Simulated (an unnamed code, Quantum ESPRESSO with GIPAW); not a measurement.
# From a field gradient to a quadrupolar line: 35Cl in BaHCl

A plane-wave PAW calculation (PBEsol, the unnamed code) gives this electric field gradient, in 10²¹ V/m² and Cartesian axes, at one Cl site of BaHCl (atom 3; bound to Ba5; site symmetry 4mm):

```
      0.4364        0.0000        0.0000
      0.0000        0.4364        0.0000
      0.0000        0.0000       -0.8729
```

35Cl has spin 3/2, Q = -0.08112 barn and |γ|/2π = 4.1765 MHz/T. The cell is the P4/nmm form of a database entry, atoms relaxed, static and at 0 K, with no spin-orbit coupling beside its heavy atoms. The PAW files were made for PBE.

**Task.** Find C_Q, η_Q and ν_Q, and the shift and width of the central transition under fast MAS at 9.4 T and 18.8 T.

1. The tensor is symmetric and traceless. Its eigenvalues, ordered by size, are V_xx = 0.4364, V_yy = 0.4364 and V_zz = -0.8729.

2. η_Q = (V_xx − V_yy)/V_zz = 0.000.

3. C_Q = eQV_zz/h. One unit of 10²¹ V/m² with one barn gives 24.18 MHz, so C_Q = 24.18 × −0.08112 × −0.8729 = 1.712 MHz. A spectrum shows its size, not its sign.

4. ν_Q = 3C_Q/[2I(2I−1)] = 0.856 MHz in size, and P_Q = |C_Q|√(1 + η²/3) = 1.712 MHz.

5. The resonances lie at ν0 = 39.26 and 78.52 MHz, so ν_Q/ν0 is 0.022 at most and second order holds. The centre of gravity moves by δ_Q = −(3/40)(P_Q/ν0)² F × 10⁶ ppm, with F = [I(I+1) − 3/4]/[I²(2I−1)²] = 0.3333: -47.5 ppm at 9.4 T and -11.9 ppm at 18.8 T.

6. Summing the second-order term over orientations gives a full width of 102 ppm (4.0 kHz) and 25.5 ppm (2.0 kHz). In ppm both fall as 1/B²: (9.4/18.8)² = 0.250. The spinning rate must pass the static width for this shape to show cleanly.

The run (unnamed code, SCF and fields at the nuclei, PBEsol, BaHCl, 6 atoms, k-mesh 5×5×3, cutoff 420 eV) took 1.2 s on 4 threads of Arm Neoverse V1, shared host.

[Banner, clock, file and message-heading lines were taken out of the pw.x and gipaw.x logs.]

[Logs are printed without paths, hosts, clocks, repeated set-up lines and the standing remarks that a program may print on its own settings, such as how far it seeks lower states.]

[Hosts, paths, dates, database ids (printed as entryN), source tags and the programs' standing remarks are cut or masked in the printed files.]

[This study's Quantum ESPRESSO runs used a patched development version (8.0dev).]
